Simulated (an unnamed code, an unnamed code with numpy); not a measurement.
# Ta2O5: Seebeck coefficient, 600 K against p-type doping, fitted and tested on a withheld row

System: Ta2O5, 2 Ta and 5 O in the cell, space group C2/m. Cell as run: a = 3.839, b = 3.865, c = 6.773 Å, angles 90.2, 106.5, 90.0°, 7 atoms. From the study “Carriers in Ta2O5”.

Method: DFT PBEsol, scalar-relativistic, plane waves, PAW; PAW set soft_1 (unnamed code). Settings shared by all rows: cutoff 600 eV. Semilocal functionals usually give gaps that are too small, and light masses that are too light along with them. Spin–orbit coupling is left out, which can shift and split bands of the heavier elements.

Boltzmann transport in rigid bands with a constant relaxation time, without phonon drag. Mean of the diagonal.

The table, with one value held back:

```csv
p-type doping (cm⁻³),"Seebeck coefficient, 600 K (μV/K)"
1.000e17,941.3
1.000e18,?
3.000e18,648.3
1.000e19,544.6
3.000e19,450.2
1.000e20,347.4
3.000e20,255.4
1.000e21,160.9
```

**Question.** Choose a law, fit it, and give the withheld Seebeck coefficient, 600 K (p-type doping = 1.000e18 cm⁻³).

**Law.** For a non-degenerate semiconductor the Seebeck coefficient moves by (k/e) ln 10 = 198 μV/K for each decade of carriers, a straight line in log10 n. Only rows with |S| over 200 μV/K (a picked bound, near the onset of degeneracy) and past any maximum of |S| are used. In symbols, S = c0 + c1 log10 n, with Seebeck coefficient, 600 K in μV/K.

**Fit.** Least squares on 6 rows: the means are 19.0718 for log10 n and 531.2 for the value; the sums about the means are Sxx = 7.65163 and Sxy = -1511.24. So c1 = Sxy/Sxx = -197.505 and c0 = 531.2 − c1 × 19.0718 = 4297.99.

```csv
p-type doping (cm⁻³),log10 n,computed,fit,computed − fit
1.000e17,17,941.3,940.40,0.90
3.000e18,18.477,648.3,648.69,-0.39
1.000e19,19,544.6,545.39,-0.79
3.000e19,19.477,450.2,451.19,-0.99
1.000e20,20,347.4,347.89,-0.49
3.000e20,20.477,255.4,253.68,1.72
```

The slope is -198 μV/K a decade, 100 % of the non-degenerate 198.

**Prediction.** At p-type doping = 1.000e18 cm⁻³, log10 n = 18, so the law predicts 742.90 μV/K. The computed value is 742.9 μV/K, within one unit of its last digit of the prediction. The row lies between fitted rows, so this is an interpolation. The miss is of the size of the rounding of the printed values.

Measured cost of this study's runs, whether or not they are used above (unnamed code, PBEsol, Ta2O5, 7 atoms, cutoff 600 eV), all on 4 threads of Arm Neoverse V1, shared host:

| run | k-mesh | dense mesh | runs | wall time |
| --- | --- | --- | --- | --- |
| SCF | 6×6×2 | – | 1 | 8.7 s |
| cell relaxation | 6×6×4 | – | 1 | 6.7 min |
| cell relaxation | 6×6×6 | – | 2 | 42 to 61 s each |
| SCF, dense-mesh levels and bands, from a saved state | 6×6×6 | 6×6×6 | 1 | 36 s |
| SCF and states at listed k-points, from a saved state | 6×6×6 | – | 3 | 17 to 47 s each |

Each time is that of one step. Some steps read the files of earlier runs, which need not all be listed here.

[Launcher and loader lines and one remark on files are left out of these logs.]

[Logs are printed without paths, hosts, clocks, repeated set-up lines and the standing remarks that a program may print on its own settings, such as how far it seeks lower states.]

[Hosts, paths, dates, database ids (printed as entryN), source tags and the programs' standing remarks are cut or masked in the printed files.]
